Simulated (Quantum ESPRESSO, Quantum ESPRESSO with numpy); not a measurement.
# CaS (Oldhamite): polar coupling, polarons and model mobilities

Aim: how strongly do carriers in CaS (Oldhamite) couple to the lattice, and what mobility can be expected?

Method: DFT PBE, scalar-relativistic, plane waves, GBRV ultrasoft pseudopotentials, in Quantum ESPRESSO 7.5.

The database entry behind the starting cell differs from later determinations by our own check (0.1 to 0.3 % short, probably kX units), so it need not match the best structure at ambient conditions.

## Step 1: The starting structure

It takes space group Fm-3m (No. 225, cubic). The conventional cell has a = 5.686 Å, b = 5.686 Å, c = 5.686 Å, α = 90.00°, β = 90.00°, γ = 90.00°. Nearest to Ca lie 6 S at 2.84 Å. Nearest to S lie 6 Ca at 2.84 Å. Farther neighbours and most contacts between anions are not listed.

## Step 2: Ground state

The self-consistent density of the unstrained cell, on which its band runs build.

The input, scf.in:

```
&CONTROL
  calculation = 'scf'
  prefix      = 'x'
  outdir      = './tmp'
  pseudo_dir  = './pseudo'
  tprnfor     = .true.
  tstress     = .true.
/
&SYSTEM
  ibrav       = 0
  nat         = 2
  ntyp        = 2
  ecutwfc     = 40.0
  ecutrho     = 240.0
  occupations = 'fixed'
  nbnd        = 10
/
&ELECTRONS
  conv_thr         = 1.0d-12
  mixing_beta      = 0.7
  electron_maxstep = 100
/
ATOMIC_SPECIES
 Ca     40.0780  Ca.upf
 S      32.0600  S.upf
CELL_PARAMETERS angstrom
     0.000000000    2.843000000    2.843000000
     2.843000000    0.000000000    2.843000000
     2.843000000    2.843000000    0.000000000
ATOMIC_POSITIONS crystal
 Ca     0.000000000   0.000000000   0.000000000
 S      0.500000000   0.500000000   0.500000000
K_POINTS automatic
 8 8 8 0 0 0
```

Started as:

```console
$ OMP_NUM_THREADS=1 mpirun -n 4 pw.x -nk 4 -in scf.in > scf.out
```

The log of the run:

```text
Program PWSCF v.7.5

     This program is part of the open-source Quantum ESPRESSO suite
     for quantum simulation of materials; please cite
         "P. Giannozzi et al., J. Phys.:Condens. Matter 21 395502 (2009);
         "P. Giannozzi et al., J. Phys.:Condens. Matter 29 465901 (2017);
         "P. Giannozzi et al., J. Chem. Phys. 152 154105 (2020);
     in publications or presentations arising from this work. More details at

     Message from routine setup:
[...]
Total force =     0.000000     Total SCF correction =     0.000000

     Computing stress (Cartesian axis) and pressure

          total   stress  (Ry/bohr**3)                   (kbar)     P=        7.43
   0.00005053  -0.00000000  -0.00000000            7.43       -0.00       -0.00
  -0.00000000   0.00005053  -0.00000000           -0.00        7.43       -0.00
  -0.00000000  -0.00000000   0.00005053           -0.00       -0.00        7.43

     Writing all to output data dir ./tmp/x.save/ :
     XML data file, charge density, pseudopotentials, collected wavefunctions

   JOB DONE.
[key lines of the parts left out:]
!    total energy              =     -99.34188616 Ry
convergence has been achieved in  15 iterations
```

Wall time 4.7 s (4 MPI ranks of Intel Xeon Platinum 8488C (Sapphire Rapids), shared host); peak memory 0.08 GiB; 18 s of CPU time.

This step gave:

```yaml
free_energy: -1351.6152 eV
energy_per_atom: -675.8076 eV
volume_per_atom: 22.98 Å³
pressure: 0.743 GPa
gap_on_the_ground_state_mesh: 2.355 eV
```

At this level the gap is 2.35 eV on the k-mesh of the self-consistent run, which can miss the band edges.

## Step 3: Effective masses

Central differences along 13 directions give the curvature at each extremum. Two step lengths are used, which the caption names.

The input, bands.in:

```
&CONTROL
  verbosity = 'high'
  calculation = 'bands'
  prefix      = 'x'
  outdir      = './tmp'
  pseudo_dir  = './pseudo'
/
&SYSTEM
  nbnd = 16
  ibrav       = 0
  nat         = 2
  ntyp        = 2
  ecutwfc     = 40.0
  ecutrho     = 240.0
  occupations = 'fixed'
/
&ELECTRONS
  diago_full_acc = .true.
  diago_thr_init = 1.0d-9
  conv_thr         = 1.0d-12
  mixing_beta      = 0.7
  electron_maxstep = 100
/
ATOMIC_SPECIES
 Ca     40.0780  Ca.upf
 S      32.0600  S.upf
CELL_PARAMETERS angstrom
     0.000000000    2.843000000    2.843000000
     2.843000000    0.000000000    2.843000000
     2.843000000    2.843000000    0.000000000
ATOMIC_POSITIONS crystal
 Ca     0.000000000   0.000000000   0.000000000
 S      0.500000000   0.500000000   0.500000000
K_POINTS crystal
 106
   0.000000000 -0.500000000 -0.500000000 1
   0.000000000 -0.481900900 -0.481900900 1
   0.018099100 -0.500000000 -0.481900900 1
   0.018099100 -0.481900900 -0.500000000 1
   0.012797996 -0.487202004 -0.474404007 1
  -0.012797996 -0.487202004 -0.500000000 1
   0.012797996 -0.474404007 -0.487202004 1
  -0.012797996 -0.500000000 -0.487202004 1
      [... 98 more points cut here ...]
```

Started as:

```console
$ OMP_NUM_THREADS=1 mpirun -n 4 pw.x -nk 4 -in bands.in > bands.out
```

The log of the run:

```text
[banner, memory and clock lines left out]
Program PWSCF v.7.5

     Atomic positions and unit cell read from directory:
     ./tmp/x.save/

     Message from routine setup:
     using ibrav=0 with symmetry is DISCOURAGED, use correct ibrav instead

     G-vector sticks info

     bravais-lattice index     =            0
     lattice parameter (alat)  =       7.5979  a.u.
     unit-cell volume          =     310.1396 (a.u.)^3
     number of atoms/cell      =            2
     number of atomic types    =            2
     number of electrons       =        16.00
[...]
k =-0.6815 0.0000-0.0000 (  1318 PWs)   bands (ev):

   -33.1101 -14.2245 -14.1498 -14.1498  -4.6295   3.7917   5.2701   5.2701
[...]
k =-0.7071 0.0256-0.0000 (  1316 PWs)   bands (ev):

[...]
k =-0.7071 0.0000 0.0256 (  1316 PWs)   bands (ev):

[...]
[... levels at further points cut ...]
          k = 0.0111-0.0111-0.0111 (  1363 PWs)   bands (ev):

   -33.1252 -14.1011 -14.1007 -14.1007  -5.2550   6.0650   6.0737   6.0737
    10.2448  10.2478  10.2478  10.2742  10.8439  10.8439  16.9473  19.1205

     XML data file, pseudopotentials, collected wavefunctions
```

The job ended after 5.9 s (4 MPI ranks; peak memory 0.08 GiB; 23 s of CPU time).

This step gave:

| Quantity | Value |
| --- | --- |
| gap | 2.355 eV |
| least direct gap at the extrema | 3.164 eV |

Principal masses from central differences at 0.008 and 0.03 1/Å; none where several bands meet, where no mass tensor could be fitted or where the gap at the point is too small for a parabola; 0.04 and 0.08 1/Å away from Γ, extrapolated to zero step, since the plane-wave count jumps with k. Band extrema:

```csv
band,point,k1,k2,k3,valleys in the zone,degeneracy,E - E_VBM (eV),direct gap there (eV),m1 (m_e),m2 (m_e),m3 (m_e),DOS mass of one valley (m_e),conductivity mass (m_e),non-parabolicity (1/eV)
conduction,X,0,-0.5,-0.5,3,1,2.355,3.164,0.311,0.311,1.42,0.516,0.42,-
valence,Γ,0,0,0,1,3,0,4.166,-,-,-,-,-,-
```

The refined gap is 2.355 eV, within a few meV of the value on the ground-state mesh. The valence top is threefold here, which spin–orbit coupling would split.

## Step 4: Deformation potentials

Levels of different cells share no zero. Differences between bands need none; single edges are taken against the potential at the nuclei and a deep semicore band.

This step: DFT PBE, scalar-relativistic, plane waves, GBRV ultrasoft pseudopotentials (Quantum ESPRESSO with numpy post-processing).

Numbers from this step:

| Item | Value |
| --- | --- |
| bulk modulus | 60.3 GPa |
| conduction volume potential | 5.813 eV, from the deepest semicore band |
| valence volume potential | 3.555 eV, from the deepest semicore band |
| C11 | 131.3 GPa |
| C12 | 24.7 GPa |
| C44 | 33.8 GPa |
| shear deformation potential b | -0.249 eV (Bir-Pikus, valence band at Γ) |
| shear deformation potential d | -2.968 eV (Bir-Pikus, valence band at Γ) |
| Ξu of the X valleys | 0.546 eV, Herring-Vogt Xi_u of that conduction valley |
| effective acoustic potentials | 5.83, 5.01 eV, electrons and holes, as the scattering model takes them: the volume part, with a shear part where a uniaxial potential or b and d were obtained; below cubic symmetry the r.m.s. over the strain directions that were run, each counted once |
| volume deformation potential of the gap | 2.259 eV, dE_gap/dlnV |
| pressure coefficient of the gap | -37.4 meV/GPa |

Central differences at +-0.01; hydro per unit volume strain; trig: xy = yz = xz; mean over a degenerate set; potential at the nuclei: smooth potential under a Gaussian of 0.2 Å, mean over atoms; neither reference gives absolute potentials. Deformation, by row:

```csv
strain,band,point,kx (Å⁻¹),ky (Å⁻¹),kz (Å⁻¹),"dE/d(strain), from the electrostatic potential at the nuclei (eV)",the same from the deepest semicore band (eV),lowest branch less the mean (eV),highest branch less the mean (eV)
hydro,conduction,X,-1.105,0,0,4.359,5.813,-,-
hydro,valence,Γ,0,0,0,2.1,3.555,0,0
zz,conduction,X,-1.105,0,0,4.177,5.634,-,-
zz,conduction,X,0,0,-1.105,4.724,6.18,-,-
zz,valence,Γ,0,0,0,2.099,3.556,-0.499,0.249
trig,conduction,X,-1.105,0,0,-0.019,-0.015,-,-
trig,valence,Γ,0,0,0,0.004,0.008,-10.28,5.14
```

One per cent more volume, by uniform scaling, moves the gap of 2.35 eV by +23 meV.

## Step 5: Zone-centre phonons and dielectric response

Polar scattering is set by the two dielectric constants and the longitudinal optical modes, which linear response at the zone centre gives.

This step: DFT PBE, scalar-relativistic, plane waves, GBRV ultrasoft pseudopotentials (Quantum ESPRESSO 7.5).

The input, ph.in:

```
phonons
&INPUTPH
  prefix = 'x'
  outdir = './tmp'
  fildyn = 'g.dyn'
  tr2_ph = 1.0d-16
  epsil  = .true.
/
0.000000000 0.000000000 0.000000000
```

scf.in is that of step 2.

Started as:

```console
$ OMP_NUM_THREADS=1 mpirun -n 4 ph.x -nk 4 -in ph.in > ph.out
```

The log of the run:

```text
[banner, memory and clock lines left out]
Program PHONON v.7.5

     ./tmp/x.save/

     IMPORTANT: XC functional enforced from input :
     Exchange-correlation= PBE
                           (   1   4   3   4   0   0   0)
     Any further DFT definition will be discarded
     Please, verify this is what you really want

     G-vector sticks info

     Check: negative core charge=   -0.000001
     Reading collected, re-writing distributed wavefunctions in ./tmp/

     Number and degeneracy of irreps per q-point
       N         xq(1)         xq(2)         xq(3)   N irreps
[...]
freq (    1) =      -0.202240 [THz] =      -6.745993 [cm-1]
     freq (    2) =      -0.202240 [THz] =      -6.745993 [cm-1]
     freq (    3) =      -0.202240 [THz] =      -6.745993 [cm-1]
     freq (    4) =       6.629058 [THz] =     221.121586 [cm-1]
     freq (    5) =       6.629058 [THz] =     221.121586 [cm-1]
     freq (    6) =       6.629058 [THz] =     221.121586 [cm-1]
 **************************************************************************

     Mode symmetry, O_h (m-3m)  point group:

     freq (   1-   3) =         -6.7  [cm-1]   --> T_1u G_15  G_4- I
     freq (   4-   6) =        221.1  [cm-1]   --> T_1u G_15  G_4- I
```

Elapsed: 37 s, on 4 MPI ranks; peak memory 0.37 GiB; 2.5 min of CPU time.

This step gave:

```
Γ frequencies : -6.75, -6.75, -6.75, 221.1, 221.1, 221.1 cm⁻¹ (negative: imaginary), no sum rule, no LO-TO term
Γ symmetry    : T_1u G_15 G_4- I, T_1u G_15 G_4- I, T_1u G_15 G_4- I, T_1u G_15 G_4- I, T_1u G_15 G_4- I, T_1u G_15 G_4- I
```

ε∞:

```
5.03 0.00 0.00
0.00 5.03 0.00
0.00 0.00 5.03
```

Born charge (rows field, columns displacement), before the sum rule (e), principal values of the symmetric part by kind of site:

```csv
atom,atoms with these values,low,middle,high,mean
Ca1,1,2.36,2.36,2.36,2.36
S2,1,-2.37,-2.37,-2.37,-2.37
```

In full for Ca1:

```
2.36 0.00 0.00
0.00 2.36 0.00
0.00 0.00 2.36
```

Normalised displacements of the dynamical-matrix file; no sum rule. Modes at Γ, with each element's share of the kinetic energy (negative means imaginary):

```csv
mode,frequency (cm⁻¹),symmetry,Ca %,S %
1,-6.7,T_1u G_15 G_4- I,55,45
2,-6.7,T_1u G_15 G_4- I,55,45
3,-6.7,T_1u G_15 G_4- I,55,45
4,221.1,T_1u G_15 G_4- I,45,55
5,221.1,T_1u G_15 G_4- I,45,55
6,221.1,T_1u G_15 G_4- I,45,55
```

Displacements in mode 6 (221.1 cm⁻¹), the largest set to 1:
```
Ca1 -0.76  0.57  0.80
S2   0.95 -0.70 -1.00
```

The ε∞ is isotropic, 5.03. Mean Born charge (rows field, columns displacement), before the sum rule: Ca1 2.36, S2 -2.37 e.

## Step 6: Modes, infrared intensities and the static constant

The dynamical matrix is diagonalised with the sum rule, and the modes' dipoles give the ionic part of the static constant.

The input, dynmat.in:

```
&INPUT
  fildyn = 'g.dyn'
  asr    = 'simple'
  fileig = 'dynmat.eig'
  lperm  = .true.
/
```

Started as:

```console
$ dynmat.x -in dynmat.in > dynmat.out
```

The log of the run:

```text
[banner, memory and clock lines left out]
Program DYNMAT v.7.5

     Reading Dynamical Matrix from file g.dyn
     ...Force constants read
     ...epsilon and Z* read
     A direction for q was not specified:TO-LO splitting will be absent

     Polarizability (A^3 units)
     multiply by 0.427007 for Clausius-Mossotti correction
        14.722673    0.000000    0.000000
         0.000000   14.722673   -0.000000
         0.000000    0.000000   14.722673

     IR activities are in (D/A)^2/amu units

# mode   [cm-1]    [THz]      IR
    1     -0.00   -0.0000    0.0000
    2     -0.00   -0.0000    0.0000
    3     -0.00   -0.0000    0.0000
    4    221.27    6.6334    7.2382
    5    221.27    6.6334    7.2382
    6    221.27    6.6334    7.2382

Electronic dielectric permittivity tensor (relative, adimensional)
[...]
... with zone-center polar mode contributions
[...]
0.000000   11.886696    0.000000
         0.000000    0.000000   11.886696
```

Wall time 0.67 s (1 thread); peak memory 0.37 GiB.

This step gave:

* frequencies: 0, 0, 0, 221.3, 221.3, 221.3 cm⁻¹

Unit eigenvectors of the mass-weighted matrix after the sum rule; no LO-TO term. Modes at Γ, with each element's share of the kinetic energy:

```csv
mode,frequency (cm⁻¹),symmetry,Ca %,S %
1,0.0,T_1u G_15 G_4- I,56,44
2,0.0,T_1u G_15 G_4- I,56,44
3,0.0,T_1u G_15 G_4- I,56,44
4,221.3,T_1u G_15 G_4- I,44,56
5,221.3,T_1u G_15 G_4- I,44,56
6,221.3,T_1u G_15 G_4- I,44,56
```

Each mode apart, no LO-TO term. Infrared lines, with heights relative to the strongest:

```csv
position (cm⁻¹),lines merged,label,"IR intensity, relative"
221,3,T_1u G_15 G_4- I,100
```

ε₀ (ions relaxed, fixed cell):

```
11.89  0.00  0.00
 0.00 11.89  0.00
 0.00  0.00 11.89
```

The highest mode in this list at Γ, 221.3 cm⁻¹, has its largest share on S (56 % of the kinetic energy). The infrared spectrum is led by the line at 221 cm⁻¹ (T_1u G_15 G_4- I).

## Step 7: Zone-centre modes with the field of longitudinal waves

The input, dynmat.in:

```
&INPUT
  fildyn = 'g.dyn'
  asr    = 'simple'
  fileig = 'dynmat.eig'
  q(1)   = 1.0
  q(2)   = 0.0
  q(3)   = 0.0
/
```

Started as:

```console
$ dynmat.x -in dynmat.in > dynmat.out
```

The log of the run:

```text
[banner, memory and clock lines left out]
Program DYNMAT v.7.5

     Reading Dynamical Matrix from file g.dyn
     ...Force constants read
     ...epsilon and Z* read

     Polarizability (A^3 units)
     multiply by 0.427007 for Clausius-Mossotti correction
        14.722673    0.000000    0.000000
         0.000000   14.722673   -0.000000
         0.000000    0.000000   14.722673

     IR activities are in (D/A)^2/amu units

# mode   [cm-1]    [THz]      IR
    1     -0.00   -0.0000    0.0000
    2     -0.00   -0.0000    0.0000
    3     -0.00   -0.0000    0.0000
    4    221.27    6.6334    7.2382
    5    221.27    6.6334    7.2382
    6    340.29   10.2017    7.2382
```

It took 0.64 s on 1 thread; peak memory 0.37 GiB.

Numbers from this step:

```
frequencies : 0, 0, 0, 221.3, 221.3, 340.3 cm⁻¹
```

## Step 8: Models fed with these numbers

The masses and dielectric data now enter closed formulas: Feynman's polaron for polar coupling, and, with the potentials and the stiffness, relaxation times for acoustic, polar and impurity scattering.

This step: DFT PBE, scalar-relativistic, plane waves, GBRV ultrasoft pseudopotentials (Quantum ESPRESSO with numpy post-processing).

Numbers from this step:

| Property | Result |
| --- | --- |
| electron hydrogenic level | 40.5 meV, effective-mass donor or acceptor, conductivity mass and static constant |
| electron bohr radius | 15 Å |
| hole hydrogenic level | 83.6 meV, effective-mass donor or acceptor, conductivity mass and static constant |
| hole bohr radius | 7.24 Å |
| Fröhlich estimate of the gap shift | -140.9 meV, zero-point, weak-coupling estimate |
| Wannier exciton binding | 153, 27.3 meV, with eps_inf and with eps_static |

Parabolic valleys; elastic rates added, polar scattering with in-scattering (Rode's ladder). Electrons at 300 K, model:

```csv
n = N_ionised (cm^-3),mobility (cm²/Vs),|S| (uV/K),conductivity (S/cm),power factor (uW/cm K²)
1.00e15,79.4,1053,0.0127,0.0141
1.00e16,78.8,855,0.126,0.0923
1.00e17,75.7,659,1.21,0.527
1.00e18,65.6,469,10.5,2.31
1.00e19,52.9,283,84.8,6.8
1.00e20,46.2,123,740,11.2
```

Parabolic valleys; elastic rates added, polar scattering with in-scattering (Rode's ladder). Holes at 300 K, model:

```csv
n = N_ionised (cm^-3),mobility (cm²/Vs),|S| (uV/K),conductivity (S/cm),power factor (uW/cm K²)
1.00e15,30.3,1111,0.00485,0.006
1.00e16,30.1,913,0.0483,0.0403
1.00e17,29.3,717,0.469,0.241
1.00e18,26.1,525,4.18,1.15
1.00e19,21.1,338,33.8,3.87
1.00e20,18.3,162,293,7.7
```

Isotropic Froehlich model, one effective LO mode; binding, v, w, mass and radius near 0 K, while the mobility takes v and w at 300 K. Polarons, by row:

```csv
carrier,Froehlich alpha,alpha hw (meV),Feynman binding energy (meV),v,w,model mass v²/w² (band masses),radius (Å),Hellwarth mobility at 300 K (cm²/Vs)
electron,1.48,62.5,64,3.12,2.75,1.29,27.3,45.3
hole,1.86,78.4,80.8,3.18,2.69,1.39,19.3,16
```

300 K, model. Table of mobility by carriers; values in cm²/Vs:

```csv
carriers (cm^-3),"electron, mobility","hole, mobility"
1.0e15,79.4,30.3
1.0e16,78.8,30.1
1.0e17,75.7,29.3
1.0e18,65.6,26.1
1.0e19,52.9,21.1
1.0e20,46.2,18.3
```

Models at n = N_ionised = 1e16 cm^-3; no intervalley or optical deformation scattering. Table of electron mobility by temperature; values in cm²/Vs:

```csv
temperature (K),Hellwarth polaron,acoustic,polar optical,impurity,total
100,575,6950,3400,13700,1640
150,154,3790,591,22100,465
200,82.7,2460,229,31300,201
300,45.3,1340,85,51600,78.8
400,33.6,869,52.3,74100,49
500,27.9,622,39.7,98500,37
700,22.2,376,29.4,1.5e5,26.9
```

Models at n = N_ionised = 1e16 cm^-3; no intervalley or optical deformation scattering. Hole mobility against temperature; values in cm²/Vs:

```csv
temperature (K),Hellwarth polaron,acoustic,polar optical,impurity,total
100,203,2310,1310,7730,643
150,54.3,1250,228,12600,179
200,29.1,815,88.3,17900,76.8
300,16,444,32.8,29700,30.1
400,12,288,20.2,42700,18.7
500,10,206,15.3,56900,14.1
700,8.05,124,11.4,88000,10.2
```

Formulas: α = (e²/4πε₀ħ)(1/ε∞ − 1/ε₀)√(m/2ħω) with the density-of-states mass of one valley; Feynman's variational v and w at temperature (Ōsaka), with Hellwarth's mobility on the conductivity mass; acoustic rate ∝ D² kT g(E)/C; Brooks–Herring impurities; elastic rates added at each energy, and the polar term solved with its in-scattering on Rode's ladder of energies E ± ħω; hydrogenic level 13.6 eV · m/ε₀² on the conductivity mass.

The models took:

| Quantity | Value |
| --- | --- |
| masses from | DFT PBE, scalar-relativistic, plane waves, GBRV ultrasoft pseudopotentials  |
| coupling from | DFT PBE, scalar-relativistic, plane waves, GBRV ultrasoft pseudopotentials  |
| ε∞ | 5.026  |
| ε static | 11.89  |
| LO energy | 42.19 meV, effective (Hellwarth-Biaggio B) |
| longitudinal modulus | 115.7 GPa |
| potential reference | deepest semicore band  |
| electron DOS mass | 0.516 m_e, one valley and band |
| electron conductivity mass | 0.42 m_e |
| electron valleys or bands | 3  |
| electron deformation potential | 5.83 eV (0.5 at least) |
| hole DOS mass | 0.812 m_e, one valley and band |
| hole conductivity mass | 0.868 m_e |
| hole valleys or bands | 3  |
| hole deformation potential | 5.01 eV (0.5 at least) |

## Step 9: Outcome

| Property | Result |
| --- | --- |
| electron polaron | α = 1.48, binding 64 meV, Hellwarth mobility (polar modes) 45.3 cm²/Vs at 300 K |
| hole polaron | α = 1.86, binding 80.8 meV, Hellwarth mobility (polar modes) 16 cm²/Vs at 300 K |
| electron mobility, model, 300 K, 1e17 cm⁻³ | 75.7 cm²/Vs |
| hole mobility, model, 300 K, 1e17 cm⁻³ | 29.3 cm²/Vs |
| electron hydrogenic level | 40.5 meV, effective-mass donor or acceptor, conductivity mass and static constant |
| electron bohr radius | 15 Å |
| hole hydrogenic level | 83.6 meV, effective-mass donor or acceptor, conductivity mass and static constant |
| hole bohr radius | 7.24 Å |
| Fröhlich estimate of the gap shift | -140.9 meV, zero-point, weak-coupling estimate |
| Wannier exciton binding | 153, 27.3 meV, with eps_inf and with eps_static |

What this shows: Both carriers couple with intermediate strength, and form large polarons of raised mass. The continuum model cannot tell whether a carrier traps itself on a few atoms, as holes do in many halides and oxides. Two models stand side by side: the polaron model dresses the carrier and counts polar modes alone, while the relaxation-time model keeps the bare mass and adds acoustic and impurity scattering, so their mobilities need not agree. Hellwarth's formula also reads low where kT is well under the phonon energy, by about 3kT/2ħω. For electrons at 300 K and 1e16 cm⁻³ the polar optical scattering limits the model's mobility. For holes at 300 K and 1e16 cm⁻³ the polar optical scattering limits the model's mobility. These are closed-form models on parabolic, isotropic bands, good for trends. They leave out intervalley, optical deformation and piezoelectric scattering, so where polar coupling is weak the mobilities can be several times too high, for holes up to ten times. Semilocal functionals usually give gaps that are too small, and light masses that are too light along with them. Without spin–orbit coupling the valence top is threefold; the coupling would split off one band and change the heavy-hole masses.

[Launcher and loader lines and one remark on files are left out of these logs.]

[Logs are printed without paths, hosts, clocks, repeated set-up lines and the standing remarks that a program may print on its own settings, such as how far it seeks lower states.]

[Hosts, paths, dates, database ids (printed as entryN), source tags and the programs' standing remarks are cut or masked in the printed files.]
